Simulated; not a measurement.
# Collinear magnetic orders of NaGdS2

A self-consistent run ends on one state, which hangs on the start. Several orders of NaGdS2 are therefore started and their energies compared.

Main program and level: unnamed code; PBEsol with U = 6 eV on Gd f; plane-wave spin-polarised DFT, collinear, default PAW files, self-consistent single point.

In doubt: couplings from runs with rigid moments are approximate, which bears on exchange couplings and what follows from them.

**1. The starting structure**

It takes space group R-3m (No. 166, trigonal). Conventional cell: a = 4.014 Å, b = 4.014 Å, c = 19.878 Å, α = 90.00°, β = 90.00°, γ = 120.00°. Na has 6 S at 2.93 Å nearest. Nearest to Gd lie 6 S at 2.77 Å. S has 3 Gd at 2.77 Å and 3 Na at 2.93 Å nearest. Farther neighbours and most contacts between anions are not listed.

**2. Order 1, typed as ferro +**

The first start has every moment pointing the same way.

Contents of input.yaml:

```yaml
crystal:
  lattice:
    - [2.0069, 1.1586842552, 6.626]
    - [-2.0069, 1.1586842552, 6.626]
    - [0.0, -2.3173685105, 6.626]
  atoms:
    - { symbol: Na, position: [0.0, 0.0, 0.0] }
    - { symbol: Gd, position: [0.5, 0.5, 0.5], spin: 7.0 }
    - { symbol: S, position: [0.24332, 0.24332, 0.24332] }
    - { symbol: S, position: [0.75668, 0.75668, 0.75668] }
magnetization:
  spin_polarized: true
kpoints:
  mp_grid: { grid: [10, 10, 10] }
hamiltonian:
  xc: pbesol
  hubbard: { sites: [{ species: Gd, l: f, u_eff: 6.0 }] }
scf:
  occupations: { method: fermi_dirac, width: 0.02 }
  lower_state_search: "off"
checkpoint:
  write: ground.run
  compress: false
  write_wavefunctions: false
  write_every: 100000
```

Launch:

```console
$ dft run input.yaml --threads 2 --pin off --max-ram 5120MiB --backend cpu --events-out ev --progress --plain --runs-dir out
```

Numbers of over 12 decimals in the logs are rounded to 6 here.

The program printed:

```text
basis.fft_grid_basis auto: the FFT boxes are laid along the combinations [[1, 0, -1], [0, 1, -1], [0, 0, 1]] of the cell's own vectors, 4.014, 4.014 and 7.020 Å long. The dense box has 27×27×48 points. Along the cell's own vectors, as sized, it would have 48×48×48, 3.16 times as many. Of the 12 symmetry operations that the crystal satisfies within crystal.symmetry.tolerance (time reversal apart; of a slab, those that [...]
Na: projections on atomic orbitals take those of the free atom [He] 2s2 2p6 3s1, of charge +0.00 (hamiltonian.pseudopotentials.projection_atoms); the dataset's partial waves leave at most 1.8e-8 of an orbital's norm unspanned inside its sphere
Gd: projections on atomic orbitals take those of the free atom [Kr 4d10] 4f7 5s2 5p6 5d1 6s2, of charge +0.00 (hamiltonian.pseudopotentials.projection_atoms); the dataset's partial waves leave at most 2.5e-4 of an orbital's norm unspanned inside its sphere
S: projections on atomic orbitals take those of the free atom [Ne] 3s2 3p4, of charge +0.00 (hamiltonian.pseudopotentials.projection_atoms); the dataset's partial waves leave at most 1.6e-7 of an orbital's norm unspanned inside its sphere
Engine: dft, aarch64-unknown-linux-gnu
Pseudopotentials: kind: paw
Pseudopotential: Na, paw, valence charge 9, recommended cutoff 420 eV (normal), Na.paw
Pseudopotential: Gd, paw, valence charge 18, recommended cutoff 420 eV (normal), Gd.paw
Pseudopotential: S, paw, valence charge 6, recommended cutoff 420 eV (normal), S.paw
Functional definition: PBEsol
  exchange = pbesol_x
  correlation = pbesol_c
Crystal: 4 atoms, lattice volume = 92.447 Å³
Basis set: ecut = 420 eV, 1799 PW (Γ), FFT grids on a1−a3, a2−a3, a3
Bands: 28, of which v1, the nominal top of the filled ones, is band 20 counted from 1 (19 counted from 0)
Symmetry: 12 space group operations
Space group: R-3m (ITA 166), of the structure as read, at distance tolerance 4.5e-5 Å
Magnetic group: BNS 166.97 (UNI 1327), of the structure as read, at distance tolerance 4.5e-5 Å
k-points: 116 of 1000
Non-local potential: Na, projectors of the file, l = 0: 3, l = 1: 2, l = 2: 1
Non-local potential: Gd, projectors of the file, l = 0: 3, l = 1: 2, l = 2: 2, l = 3: 3
Non-local potential: S, projectors of the file, l = 0: 2, l = 1: 2, l = 2: 2
PAW form: soft (Blöchl's): semilocal exchange-correlation on the pseudo side does not see the compensation charge
PAW frozen core: Na, regenerated for the run's functional, and the local potential with it (the file was generated under x = pbe(κ = 0.804, μ = 0.219515), c = pbe(β = 0.066725))
PAW frozen core: Gd, regenerated for the run's functional, and the local potential with it (the file was generated under x = pbe(κ = 0.804, μ = 0.219515), c = pbe(β = 0.066725))
PAW frozen core: S, regenerated for the run's functional, and the local potential with it (the file was generated under x = pbe(κ = 0.804, μ = 0.219515), c = pbe(β = 0.066725))
PAW one-centre angular grid: Na, 110 points (default); XC on 64 Gauss nodes
PAW one-centre angular grid: Gd, 590 points (default); XC on 64 Gauss nodes
PAW one-centre angular grid: S, 110 points (default); XC on 64 Gauss nodes
Initial density: superposition of atomic densities (chi_scale 0.1, normalization cell, long waves kept (reshape's long-wave potential 0.01 eV rms))
Starting moments: Σ|m| = 7 μB on 1 of 4 sites
Initial wavefunctions: pseudopotential atomic-orbital guess
Functional: x = pbesol(κ = 0.804, μ = 0.123457), c = pbesol(β = 0.046)
SCF iter   1: F=—  HF=-12477.903201 eV  |F-HF|=—  |Δ(HF+E_count)|=         —  Δρ=1.69e-1 (↑1.55e-1 ↓1.69e-1)  dr2=1.31e0  dr2_m=2.20e1  M=7.000 μB ∫|m|=7.498 μB  β_m=1.00  ethr=3.10e-3  ⟨swp⟩=6.0  Hψ=25930  notcnv=0
preconditioner: auto → Resta (q_TF=auto, 2.363 Å⁻¹)  ε∞=4.8  [insulator: Δε(μ)=1.399 eV  Ē_g=10.114 eV  σ=0.020 eV  W_gap=1.00  n_scr=22 (ndim 8)  ℏωp=19.7 eV  f_vac=0.000  D(μ)=0.00/eV (n_scr^D=0)  ε∞_Penn≈4.8]
spin=Collinear: Resta preconditioning applied to the charge; magnetization (m = ρ↑ − ρ↓) channel mixes plain (no charge-response kernel on spin).
SCF iter   2: F=—  HF=-12474.053417 eV  |F-HF|=—  |Δ(HF+E_count)|=    3.85e0  Δρ=1.97e-2 (↑1.36e-2 ↓1.97e-2)  dr2=5.70e-1  dr2_m=1.12e-1  M=7.000 μB ∫|m|=7.295 μB  β_m=1.00  ethr=3.10e-3  ⟨swp⟩=2.0  Hψ=14117  notcnv=0  defer=499
SCF iter   3: F=—  HF=-12477.329008 eV  |F-HF|=—  |Δ(HF+E_count)|=    3.28e0  Δρ=3.82e-3 (↑3.82e-3 ↓3.24e-3)  dr2=4.88e-2  dr2_m=5.52e-4  M=7.000 μB ∫|m|=7.218 μB  β_m=1.00  ethr=1.46e-3  ⟨swp⟩=2.8  Hψ=12134  notcnv=0  defer=499
SCF iter   4: F=—  HF=-12479.200589 eV  |F-HF|=—  |Δ(HF+E_count)|=    1.87e0  Δρ=2.30e-3 (↑2.30e-3 ↓2.04e-3)  dr2=1.32e-2  dr2_m=1.39e-3  M=7.000 μB ∫|m|=7.198 μB  β_m=0.30  ethr=1.25e-4  ⟨swp⟩=3.1  Hψ=14046  notcnv=0  defer=499
SCF iter   5: F=—  HF=-12480.071936 eV  |F-HF|=—  |Δ(HF+E_count)|=   8.71e-1  Δρ=1.87e-3 (↑1.87e-3 ↓1.46e-3)  dr2=1.14e-3  dr2_m=1.99e-3  M=7.000 μB ∫|m|=7.196 μB  β_m=0.30  ethr=3.38e-5  ⟨swp⟩=3.3  Hψ=13625  notcnv=0  defer=444
SCF iter   6: F=—  HF=-12480.479251 eV  |F-HF|=—  |Δ(HF+E_count)|=   4.07e-1  Δρ=1.81e-3 (↑1.03e-3 ↓1.81e-3)  dr2=8.13e-4  dr2_m=1.52e-3  M=7.000 μB ∫|m|=7.191 μB  β_m=0.30  ethr=2.91e-6  ⟨swp⟩=2.4  Hψ=12451  notcnv=0  defer=413
Mixer restart at iter 6: flushing history
spin-set hold released at iteration 6 (site moments contracting): the magnetisation degrees of freedom join the quasi-Newton model from the next iteration; the mixer history was flushed
SCF iter   7: F=—  HF=-12480.678646 eV  |F-HF|=—  |Δ(HF+E_count)|=   1.99e-1  Δρ=1.62e-3 (↑1.07e-3 ↓1.62e-3)  dr2=3.64e-4  dr2_m=1.44e-3  M=7.000 μB ∫|m|=7.189 μB  β_m=0.64  ethr=2.08e-6  ⟨swp⟩=2.5  Hψ=13727  notcnv=0  defer=412
SCF iter   8: F=—  HF=-12480.876951 eV  |F-HF|=—  |Δ(HF+E_count)|=   1.98e-1  Δρ=5.93e-4 (↑5.93e-4 ↓4.48e-4)  dr2=2.72e-5  dr2_m=2.27e-4  M=7.000 μB ∫|m|=7.185 μB  β_m=0.82  ethr=9.34e-7  ⟨swp⟩=3.6  Hψ=15084  notcnv=0  defer=404
SCF iter   9: F=—  HF=-12480.877106 eV  |F-HF|=—  |Δ(HF+E_count)|=   1.55e-4  Δρ=1.56e-4 (↑1.56e-4 ↓1.06e-4)  dr2=5.53e-6  dr2_m=1.37e-5  M=7.000 μB ∫|m|=7.185 μB  β_m=0.91  ethr=6.98e-8  ⟨swp⟩=2.2  Hψ=11319  notcnv=0  defer=368
SCF iter  10: F=—  HF=-12480.877115 eV  |F-HF|=—  |Δ(HF+E_count)|=   9.58e-6  Δρ=9.75e-6 (↑9.75e-6 ↓8.98e-6)  dr2=5.13e-7  dr2_m=9.87e-9  M=7.000 μB ∫|m|=7.186 μB  β_m=0.96  ethr=1.42e-8  ⟨swp⟩=2.0  Hψ=10369  notcnv=0  defer=368
SCF iter  11: F=—  HF=-12480.877116 eV  |F-HF|=—  |Δ(HF+E_count)|=   2.94e-7  Δρ=5.26e-6 (↑5.26e-6 ↓4.18e-6)  dr2=1.25e-7  dr2_m=2.82e-9  M=7.000 μB ∫|m|=7.186 μB  β_m=0.95  ethr=2.56e-10  ⟨swp⟩=3.0  Hψ=14633  notcnv=0
SCF iter  12: F=-12480.877116 eV  HF=-12480.877116 eV  |F-HF|=3.76e-8  |Δ(HF+E_count)|=   2.10e-8  Δρ=3.11e-6 (↑3.11e-6 ↓2.07e-6)  dr2=2.68e-8  dr2_m=3.16e-10  M=7.000 μB ∫|m|=7.186 μB  ethr=2.56e-10  ⟨swp⟩=2.6  Hψ=12920  notcnv=0
SCF 1 converged in 12 iterations: F = -12480.877116 eV  dr2 = 2.68e-8
  greatest PAW one-centre occupation: 0.999 electrons in one spin orbital (limit 2), on the Na atom at site 0 (counted from 0), in its partial waves of l = 0
SCF converged after 12 iterations
Magnetization: 7.0000 μB (23.0000 up, 16.0000 down)
Absolute magnetization: 7.1857 μB (∫|ρ↑−ρ↓|, with the PAW one-centre terms)
Spin contamination: 0.0110 ħ² per cell (⟨S²⟩ above its minimum at these occupations)
Per-site moments (μB) at R_I (Å): [(-0.00261363, 1.207698), (6.979585, 1.144039), (-0.037331, 1.144039), (-0.037331, 1.144039)]
Free energy (F): -12480.877116 eV
Harris-Foulkes:  -12480.877116 eV  (|F-HF|=3.76e-8)
Internal energy: -12480.877116 eV  (E = F + TS)
E sigma→0 (E₀):  -12480.877116 eV
Fermi energy:    7.397192 eV
--- Per-component energies (eV) ---
  E_band       = -300.174564
  E_kinetic    = 739.881046
  E_local      = -4006.280624  (includes V_loc(G=0)·N_el)
  E_nonlocal   = 461.527562
  E_hartree    = 1579.107397
  E_xc         = -464.707325
  E_vxc        = -479.885863  (∫ρ·V_xc dr)
  E_hubbard    = 0.119801  (on-site DFT+U / exact-exchange correction)
  E_vhub       = -20.862935  (the Hubbard potential's part of the band-sum identity)
  E_paw        = -7767.240294  (= ΣΔE_a)
  E_vpaw       = -152.759037  (= ΣTr[D̂ρ^β])
  E_aug_tail   = -0.000017  (compensation charges beyond the density's cutoff)
  E_ewald      = -3024.124424
  E_core_change = 0.839763  (= ΣΔE_core)
  E_smearing   = -0.000000  (= −TS)
  E_closure    = -0.000000  (closes the sum)
  Σ components = -12480.877116   (vs F -12480.877116, Δ=0.00e0)
Occupation matrices written to <dir>
```

The job ended after 17 s (2 threads of Arm Neoverse V2, shared host; peak memory 0.76 GiB; 32 s of CPU time).

Site moment by atom:

| atom | site moment (μB) |
| --- | --- |
| Na1 | 0.00 |
| Gd2 | 6.98 |
| S3 | -0.04 |
| S4 | -0.04 |

The run ends ferromagnetic, with moments up to 6.98 μB.

**3. Order 2, typed as antiferro q=(0,0,1/2) +−**

Wavevectors q are in fractions of the reciprocal vectors of the first cell as typed.

Opposed moments come next; the k mesh has the same density, so that energies compare.

The cell is doubled to 8 atoms to hold this order.

input.yaml, the sections that differ from step 2:

```yaml
crystal:
  lattice:
    - [2.0069, 1.1586842552, 6.626]
    - [-2.0069, 1.1586842552, 6.626]
    - [0.0, -4.634737021, 13.252]
  atoms:
    - { symbol: Na, position: [0.0, 0.0, 0.0] }
    - { symbol: Na, position: [0.0, 0.0, 0.5] }
    - { symbol: Gd, position: [0.5, 0.5, 0.25], spin: 7.0 }
    - { symbol: Gd, position: [0.5, 0.5, 0.75], spin: -7.0 }
    - { symbol: S, position: [0.24332, 0.24332, 0.12166] }
    - { symbol: S, position: [0.24332, 0.24332, 0.62166] }
    - { symbol: S, position: [0.75668, 0.75668, 0.37834] }
    - { symbol: S, position: [0.75668, 0.75668, 0.87834] }
kpoints:
  mp_grid: { grid: [10, 10, 5] }
# magnetization, hamiltonian, scf, checkpoint: as in step 2
```

The program printed:

```text
[...]
Crystal: 8 atoms, lattice volume = 184.894 Å³
Basis set: ecut = 420 eV, 3609 PW (Γ)
Bands: 56, of which v1, the nominal top of the filled ones, is band 39 counted from 1 (38 counted from 0)
Symmetry: 4 space group operations
[...]
k-points: 141 of 500
[...]
Starting moments: Σ|m| = 14 μB on 2 of 8 sites
Starting magnetic order: antiferromagnet; a translation exchanges its spin sublattices: spin-degenerate at every k-point
[...]
SCF iter   1: F=—  HF=-24955.966579 eV  |F-HF|=—  |Δ(HF+E_count)|=         —  Δρ=1.62e-1 (↑1.62e-1 ↓1.62e-1)  dr2=2.67e0  dr2_m=4.41e1  M=0.000 μB ∫|m|=14.820 μB  β_m=1.00  ethr=3.10e-3  ⟨swp⟩=6.4  Hψ=29645  notcnv=0  defer=7
[...]
SCF iter  12: F=-24961.755223 eV  HF=-24961.755223 eV  |F-HF|=2.19e-8  |Δ(HF+E_count)|=   5.15e-7  Δρ=2.06e-6 (↑2.06e-6 ↓2.06e-6)  dr2=4.55e-8  dr2_m=5.44e-10  M=0.000 μB ∫|m|=14.292 μB  ethr=1.28e-10  ⟨swp⟩=1.4  Hψ=20084  notcnv=0
SCF 1 converged in 12 iterations: F = -24961.755223 eV  dr2 = 4.55e-8
[...]
SCF converged after 12 iterations
Magnetization: 0.0000 μB (39.0000 up, 39.0000 down)
Absolute magnetization: 14.2920 μB (∫|ρ↑−ρ↓|, with the PAW one-centre terms)
[...]
Per-site moments (μB) at R_I (Å): [(5.4326958535653327e-17, 1.207698), (-6.515096775438033e-17, 1.207698), (6.980006, 1.144039), (-6.980006, 1.144039), (-0.012133, 1.144039), (0.012133, 1.144039), (-0.012133, 1.144039), (0.012133, 1.144039)]
Free energy (F): -24961.755223 eV
[...]
Internal energy: -24961.755223 eV  (E = F + TS)
E sigma→0 (E₀):  -24961.755223 eV
Fermi energy:    7.438957 eV
[...]
Occupation matrices written to <dir>
```

The job ended after 47 s (2 threads; peak memory 2.3 GiB).

Site moment by atom:

| atom | site moment (μB) |
| --- | --- |
| Na1 | 0.00 |
| Na2 | 0.00 |
| Gd3 | 6.98 |
| Gd4 | -6.98 |
| S5 | -0.01 |
| S6 | 0.01 |
| S7 | -0.01 |
| S8 | 0.01 |

The run ends antiferromagnetic, with moments up to 6.98 μB, 0.124 meV an atom below the first run in free energy.

**4. Energies of the orders**

Lowest of the starts tried; no proof of the ground state. Ranking, by row:

| typed order | final state | order kept | energy over the lowest (meV an atom) | energy (meV a magnetic atom) | largest moment (μB) | net moment (μB a cell) | atoms |
| --- | --- | --- | --- | --- | --- | --- | --- |
| antiferro q=(0,0,1/2) +- | antiferromagnetic | yes | 0 | 0 | 6.98 | 0 | 8 |
| ferro + | ferromagnetic | yes | 0.124 | 0.496 | 6.98 | 7 | 4 |

**5. Results**

```json
{
 "lowest state found": "antiferromagnetic (typed antiferro q=(0,0,1/2) +−)",
 "largest site moment in that state": "6.98 μB",
 "net moment a cell in that state": "0 μB",
 "next state": "ferromagnetic, 0.496 meV a magnetic atom higher"
}
```

In words: Of the runs that finished, the antiferromagnetic state from the start «antiferro q=(0,0,1/2) +−» lies lowest, with moments up to 6.98 μB, 0.50 meV a magnetic atom below the next, a ferromagnetic state. The two lowest states lie so close that the mesh, the functional or spin–orbit coupling could swap them. The moments on Gd change by no more than 1 % between the orders, so they keep their size. A coupling run on the lowest state with moments reads a negative rotation (-0.13 meV a cell at q = (0.20, -0.50, -0.40) of its cell, a point of a coarse mesh), so another order, collinear or not, may lie lower; for orders in the ranking the self-consistent energies outweigh this reading.

**Limits.** Only the starts of this study were tried; further patterns, canted and longer-period orders are not in the ranking. The cell is a database entry; whether it is the phase that this substance takes at low temperature was not checked, so the results belong to this structure alone. The program's own search for lower states was off in the run that this rests on. The 4f shell is half filled, so it carries no orbital moment to first order.

[Logs and program files are shortened in this print: banners, set-up blocks, solver, clock and traceback lines can be left out without a mark of their own.]

[Logs are printed without paths, hosts, clocks, repeated set-up lines and the standing remarks that a program may print on its own settings, such as how far it seeks lower states.]

[Hosts, paths, dates, database ids (printed as entryN), source tags and the programs' standing remarks are cut or masked in the printed files.]

[Where a cell is said to come from a database of computed structures, the database is the Materials Project.]
